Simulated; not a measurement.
# Angle-resolved view of the (210) face of CsCl-type RuSi (slab Ru8Si9), part 2 of 3

How far below the vacuum do the levels of the (210) face of CsCl-type RuSi (slab Ru8Si9) lie, and where along the normal do they sit?

DFT, PBEsol, plane-wave PAW, default files, scalar-relativistic (the session's first sound run).

So far: Set-up; Bands by layer.

**2. Bands by layer (continued)**

Peaks of A(k,E) at the labelled points: for each region the eleven nearest the zero at most, each over 6 % of that point's highest, and the highest may be left out; weight and spread sum the levels within three half widths or 0.3 eV, so near peaks share levels. Peaks of the spectral function, the first 40 of 132 rows:

```tsv
point	weight on	E (eV)	A (1/eV)	weight near the peak	rms spread of levels (eV)
X	total	-0.96	8.536	5	0.191
X	total	-0.8	14.44	6	0.125
X	total	-0.62	17.87	6	0.132
X	total	-0.42	7.936	4	0.098
X	total	0	8.293	4	0.104
X	total	0.12	9.455	4	0.104
X	total	0.24	14.25	4	0.104
X	total	0.6	13.98	3	0.081
X	total	0.76	8.015	4	0.181
X	total	1.04	8.968	5	0.182
X	total	1.16	10.5	6	0.128
X	top	-1.22	1.653	0.644	0.163
X	top	-0.96	2.299	1.523	0.175
X	top	-0.8	4.53	1.947	0.119
X	top	-0.64	6.045	2.06	0.133
X	top	-0.42	2.827	1.438	0.101
X	top	0	1.237	0.684	0.099
X	top	0.14	1.489	0.684	0.099
X	top	0.24	2.888	0.684	0.099
X	top	0.6	3.663	0.71	0.074
X	top	0.76	1.527	0.941	0.184
X	top	1.04	1.922	1.121	0.176
X	middle	-0.96	2.747	1.338	0.19
X	middle	-0.8	3.648	1.445	0.136
X	middle	-0.62	4.146	1.239	0.122
X	middle	-0.42	1.306	0.729	0.081
X	middle	0	4.578	2.052	0.104
X	middle	0.12	5.089	2.052	0.104
X	middle	0.24	6.495	2.052	0.104
X	middle	0.6	4.994	1.216	0.084
X	middle	0.78	3.943	1.623	0.176
X	middle	1.06	4.184	2.768	0.196
X	middle	1.14	6.517	2.78	0.135
Γ	total	-1.62	15.62	4	0.117
Γ	total	-1.38	9.813	6	0.169
Γ	total	-1.24	18.87	6	0.16
Γ	total	-0.96	15.06	6	0.187
Γ	total	-0.88	10.76	5	0.142
Γ	total	-0.72	8.89	5	0.142
Γ	total	-0.6	8.078	3	0.109
```

The DOS has structure finer than the step of the table below, so its rows give means over 0.5 eV, whole bins alone (the curve runs from -14.7 to 2.17 eV). Peaks (eV: height): total -5.92: 11.8, -4.62: 13.5, -1.73: 19.2, 1.27: 14.8; Ru 4d -4.83: 8.96, -1.73: 15.7, 1.27: 8.91; Si 3p -5.92: 5.12, -5.33: 4.56, -4.53: 4.21, 1.27: 4.12; Si 3s -9.32: 4.42, -8.72: 3.73, 1.38: 1.06; Ru 5s -11.93: 0.768, -10.82: 0.942, -10.32: 0.680, -5.92: 0.628.

* holds the states left over by the projection beside any projected weight of its own. DOS against E, zero at the Fermi level; means over each step; values in states/eV/cell:

```tsv
E (eV)	total	Ru 4d	Si 3p	Si 3s	Ru 5s	Ru 5p*
-13.5	4.4e-5	0	0	1.6e-5	2.6e-5	0
-13.0	0.195	2.3e-4	0.00761	0.0727	0.114	6.5e-4
-12.5	0.774	0.00255	0.0535	0.297	0.415	0.00458
-12.0	1.29	0.0135	0.145	0.529	0.588	0.0129
-11.5	1.63	0.0357	0.242	0.702	0.629	0.0219
-11.0	2.43	0.104	0.429	1.12	0.734	0.0388
-10.5	2.75	0.212	0.533	1.33	0.627	0.0493
-10.0	3.68	0.475	0.682	1.91	0.548	0.0695
-9.5	6.84	1.63	0.972	3.68	0.442	0.117
-9.0	6.70	1.96	0.917	3.48	0.248	0.0965
-8.5	5.74	1.94	0.864	2.74	0.137	0.0683
-8.0	2.36	0.901	0.544	0.819	0.0772	0.0199
-7.5	2.05	0.792	0.665	0.468	0.113	0.0162
-7.0	2.50	0.849	1.11	0.294	0.210	0.0299
-6.5	5.12	2.03	2.34	0.318	0.361	0.0687
-6.0	10.2	4.69	4.44	0.371	0.523	0.144
-5.5	10.2	5.17	4.11	0.401	0.375	0.171
-5.0	11.8	7.56	3.58	0.277	0.179	0.247
-4.5	12.5	8.04	3.82	0.236	0.137	0.260
-4.0	10.5	7.08	2.77	0.306	0.156	0.200
-3.5	13.7	9.96	2.86	0.388	0.291	0.238
-3.0	16.2	12.9	2.51	0.221	0.291	0.265
-2.5	16.3	13.2	2.29	0.174	0.350	0.289
-2.0	17.7	14.5	2.26	0.222	0.320	0.433
-1.5	16.5	13.3	2.04	0.444	0.295	0.470
-1.0	10.9	8.30	1.70	0.411	0.167	0.331
-0.5	7.30	4.63	1.58	0.662	0.148	0.288
0.0	4.72	2.28	1.52	0.523	0.161	0.225
0.5	8.08	3.88	2.90	0.770	0.245	0.276
1.0	11.4	6.76	3.25	0.864	0.230	0.287
1.5	10.9	5.74	3.59	0.946	0.224	0.355
```

Sums over each group's atoms; a table of it gives point samples, which can step over narrow peaks. DOS of the group against E, zero at the Fermi level; 7 of 14 lines; values in states/eV:

```tsv
E (eV)	other layers: Ru 4d	middle: Ru 4d	other layers: Si 3p	layer 2: Ru 4d	middle: Si 3p	other layers: Si 3s	middle: Si 3s
-14	0	0	0	0	0	0	0
-13	1.1e-4	2.8e-5	0.00265	2.1e-5	0.00135	0.0193	0.0336
-12	0.00874	0.00287	0.0471	0.00152	0.0707	0.255	0.201
-11	0.0572	0.0359	0.197	0.0111	0.175	0.511	0.465
-10	0.240	0.167	0.296	0.0338	0.274	0.724	0.831
-9	1.28	0.433	0.427	0.187	0.308	1.41	0.992
-8	0.507	0.162	0.250	0.106	0.160	0.401	0.0418
-7	0.466	0.311	0.407	0.0484	0.598	0.136	0.0653
-6	3.03	1.46	1.82	0.394	2.28	0.160	0.117
-5	4.53	2.25	1.55	0.708	1.12	0.131	0.0404
-4	4.60	1.45	1.20	0.980	0.807	0.144	0.0383
-3	7.73	3.87	1.09	1.35	0.748	0.105	0.0288
-2	8.93	3.89	1.06	1.65	0.623	0.0992	0.0476
-1	5.24	1.53	0.755	1.32	0.347	0.154	0.119
0	1.34	0.357	0.670	0.389	0.196	0.206	0.168
1	3.96	2.12	1.33	0.628	1.02	0.388	0.276
2	1.43	0.598	1.22	0.330	0.938	0.347	0.343
```

This run's widths, added to any smearing of the DOS itself: Gaussian 0.35 eV, Lorentzian 0.1 eV. The intensity by binding energy, zero at the Fermi level; values in % of the maximum within 13 eV:

```tsv
binding energy (eV)	21.2 eV	60 eV	1486.7 eV	5414.7 eV	8047.8 eV
-1	0.707	0.778	0.716	0.751	0.782
0	10.0	12.7	10.4	11.8	13.0
1	59.7	65.6	58.9	59.6	60.5
2	96.0	93.9	96.4	96.1	95.9
3	85.8	84.1	86.5	86.3	86.2
4	52.0	57.9	51.9	52.3	52.9
5	50.5	52.0	52.1	53.0	53.8
6	31.2	33.0	33.9	38.3	42.4
7	6.93	7.96	8.59	11.8	14.5
8	7.54	11.2	10.5	16.2	20.3
9	14.4	22.4	25.3	46.2	61.4
10	4.52	8.08	11.2	26.1	38.0
11	1.36	3.82	5.72	17.0	26.7
12	-	1.57	2.86	10.0	16.5
13	-	0.299	0.581	1.99	3.29
14	-	0.103	0.118	0.219	0.305
```

Maxima picked by a test of local sharpness, so broad peaks and shoulders can be missing; peaks within 0.45 eV of a curve's cut are left out. Valence peaks, by row:

```tsv
photon energy (eV)	binding energy (eV)	height (% of the maximum within 13 eV)	main shell	its share (%)
21.2	8.65	15.5	Ru 4d	88.67
21.2	4.7	57.26	Ru 4d	97.28
21.2	2.75	89.16	Ru 4d	98.82
21.2	1.8	100	Ru 4d	98.9
60	8.65	26	Ru 4d	52.99
60	4.65	60.32	Ru 4d	85.53
60	3.35	84.46	Ru 4d	90.14
60	2.75	85.51	Ru 4d	93.36
60	1.75	100	Ru 4d	94.01
1487	9.25	25.88	Ru 4d	48.72
1487	8.75	25.85	Ru 4d	51.23
1487	4.7	58.28	Ru 4d	94.78
1487	2.75	90.19	Ru 4d	97.29
1487	1.8	100	Ru 4d	97.16
5415	11.65	12.57	Si 3s	51.22
5415	10.8	19.33	Si 3s	60.15
5415	9.3	49.21	Si 3s	68.69
5415	4.7	58.37	Ru 4d	90.71
5415	2.7	90.15	Ru 4d	93.35
5415	1.8	100	Ru 4d	92.77
8048	11.65	20.44	Ru 5s	52.08
8048	10.8	30.03	Si 3s	56.03
8048	9.35	66.41	Si 3s	73.5
8048	5.85	44.54	Ru 4d	66.22
8048	4.7	58.45	Ru 4d	86.73
8048	2.7	90.08	Ru 4d	89.44
8048	1.8	100	Ru 4d	88.75
```

The planar mean, electrostatic potential oscillates, so the rows of the table below give means over windows of 1 Å about each position, cut where the curve ends. Its maxima inside the range that stand out by 2 % of the span (Å: eV): 10.6: -12.3, 11.9: -12.9, 13.2: -12.9, 14.5: -12.9, 15.9: -12.3. Its minima: 9.0: -15.8, 11.3: -14.1, 12.6: -14.2, 13.8: -14.2, 15.1: -14.1, 17.5: -15.8.

From the Fermi level. Table of planar mean, electrostatic potential by z; means over each step:

```tsv
z (Å)	planar mean, electrostatic potential (eV)
0	4.64
1	4.64
2	4.64
3	4.64
4	4.64
5	4.63
6	4.52
7	2.94
8	-6.71
9	-15.2
10	-13.6
11	-13.3
12	-13.4
13	-13.5
14	-13.8
15	-13.6
16	-13.0
17	-14.8
18	-12.1
19	0.0550
20	4.25
21	4.61
22	4.64
23	4.64
24	4.64
25	4.64
26	4.64
```

Shapes are the site's partial DOS without matrix elements, which overweights lines from ligand s bands. The intensity by emission energy less the core level's binding energy, zero at the Fermi level; read off at these points; values in % of the unpolarised maximum:

```tsv
emission energy less the core level's binding energy (eV)	Si K-beta	Si K-beta, E along x	Si K-beta, E along y	Si K-beta, E along z	Si L2,3	Ru L-beta2
-14.50	0.687	0.693	0.676	0.691	0.0285	2.09
-14.00	0.830	0.834	0.811	0.843	0.0391	2.35
-13.50	1.07	1.06	1.03	1.12	0.0995	2.68
-13.00	1.64	1.58	1.53	1.81	2.27	3.09
-12.50	2.94	2.85	2.75	3.24	7.79	3.64
-12.00	5.21	4.98	4.81	5.83	14.3	4.39
-11.50	7.93	7.90	7.43	8.46	19.3	5.44
-11.00	11.6	11.5	10.7	12.5	29.0	6.92
-10.50	15.2	15.3	14.3	16.1	36.5	9.02
-10.00	19.3	19.3	18.6	19.9	53.4	11.8
-9.50	23.5	22.5	22.6	25.3	93.9	15.0
-9.00	24.4	24.3	22.7	26.2	93.6	17.6
-8.50	23.1	24.2	21.5	23.6	70.5	19.2
-8.00	21.2	24.5	19.0	20.1	25.0	20.6
-7.50	25.2	29.2	25.5	21.0	12.8	23.0
-7.00	38.3	44.7	40.2	30.0	8.16	27.8
-6.50	64.5	71.4	69.7	52.3	8.60	35.3
-6.00	94.0	103	98.3	80.8	9.78	44.7
-5.72	99.8	109	102	88.5	10.2	50.3
-5.62	99.9	109	101	89.5	10.3	52.2
-5.50	99.5	108	101	90.0	10.5	54.6
-5.42	98.9	106	100	90.2	10.6	56.2
-5.00	94.4	99.0	95.1	89.2	7.74	64.0
-4.50	90.2	99.0	88.3	83.2	6.47	72.2
-4.00	77.7	80.9	79.3	73.0	8.23	80.0
-3.50	72.1	66.3	80.6	69.3	9.93	88.6
-3.00	66.4	58.2	77.2	63.9	6.27	96.3
-2.50	61.2	55.1	64.1	64.4	4.77	99.9
-2.00	57.6	49.6	55.6	67.4	6.33	97.7
-1.50	51.6	40.1	49.1	65.4	11.2	88.1
-1.00	44.3	31.6	41.5	59.6	11.8	72.4
-0.50	36.4	23.1	33.9	51.2	16.5	54.3
0.00	20.1	12.2	18.5	27.2	6.65	38.0
0.50	7.08	4.80	6.51	8.96	0.232	26.0
1.00	3.55	2.67	3.39	4.35	0.0302	18.2
```

Sums over each group's atoms; left-over states aren't shared out by site. Site centres, by row:

```tsv
group	element	shell	occupied states	centre of occupied part (eV)	centre up to the window's top (eV)
layer 1	Si	3s	1.423	-7.062	-6.386
layer 1	Si	3p	2.351	-3.694	-2.188
layer 2	Ru	5s	0.5327	-6.886	-5.792
layer 2	Ru	4d	7.578	-3.169	-2.57
layer 3	Si	3s	1.25	-8.005	-6.674
layer 3	Si	3p	2.482	-4.282	-3.029
middle	Si	3s	3.471	-8.696	-7.107
middle	Si	3p	7.428	-5.258	-3.924
middle	Ru	5s	1.075	-7.888	-7.12
middle	Ru	4d	15.18	-3.577	-2.903
other layers	Ru	5s	2.662	-7.718	-6.91
other layers	Ru	4d	37.91	-3.417	-2.781
other layers	Si	3s	4.906	-8.161	-6.824
other layers	Si	3p	9.769	-4.687	-3.339
```

Recipe: projected DOS times atomic cross section and asymmetry factor (unpolarised light, 90° from the beam), occupied states only, Fermi edge at 300 K, a Lorentzian width of 0.1 eV growing by 0 eV per eV of binding energy, and a resolution of 0.35 eV. Each atom is damped by exp[−depth/(λ cos θ)], θ = 60° from the normal, λ from the universal curve. Curves are cut 10 eV under the photon energy, above any shell that the free atom's threshold puts out of reach, or at the lower edge of the window: 11.2 eV at 21.2 eV, 14.8 eV at 60 eV, 14.8 eV at 1486.7 eV, 14.8 eV at 5414.7 eV and 14.8 eV at 8047.8 eV. A star in tables and legends marks shells that hold the states left over by the projection (1.5 % of the filled ones), a stand-in for orbitals that the files don't project on. Matrix elements of the solid and inelastic losses aren't modelled, nor non-dipole terms, which matter above 3 keV.

How the area divides among the shells (%):

```tsv
shell	21.2 eV	60 eV	1486.7 eV	5414.7 eV	8047.8 eV
Si 3s	1.0	6.2	8.3	19.1	24.7
Si 3p	1.8	9.3	2.2	1.4	1.2
Ru 5s	0.0	0.3	1.3	6.8	11.4
Ru 4d	97.0	84.1	87.9	72.1	61.9
```

Cross sections used, in Mb an electron:

```tsv
shell	21.2 eV	60 eV	1486.7 eV	5414.7 eV	8047.8 eV
Si 3s	0.13	0.15	5.3e-4	2.1e-5	7.1e-6
Si 3p	0.15	0.13	8.8e-5	1.1e-6	2.4e-7
Ru 5s	0.017	0.023	2.4e-4	2.0e-5	8.8e-6
Ru 4d	3.8	0.57	0.0013	1.9e-5	4.3e-6
```

Regions along c: top from 16.2 to 22.3 Å, middle from 11.1 to 15.3 Å.

The largest force component on a free atom is 0.029 eV/Å, so the atoms are at rest for these settings too. At the Fermi level the DOS is 4.18 states/eV a cell, and on the broadened curves Ru 4d holds 48 % of the total there.

The run (SCF, states at listed k-points and DOS, PBEsol, Si9Ru8, 17 atoms, k-mesh 12×6×1, cutoff 420 eV) took 24 s on 8 threads of Intel Xeon at 2.60GHz (Ice Lake), shared host.

(Continued in part 3 of 3.)

[Logs are printed without paths, hosts, clocks, repeated set-up lines and the standing remarks that a program may print on its own settings, such as how far it seeks lower states.]

[Hosts, paths, dates, database ids (printed as entryN), source tags and the programs' standing remarks are cut or masked in the printed files.]

[Maps of the electrostatic potential energy from the program leave out the sawtooth potential of an applied field or a dipole correction, so their vacuum need not be flat; work functions include it.]
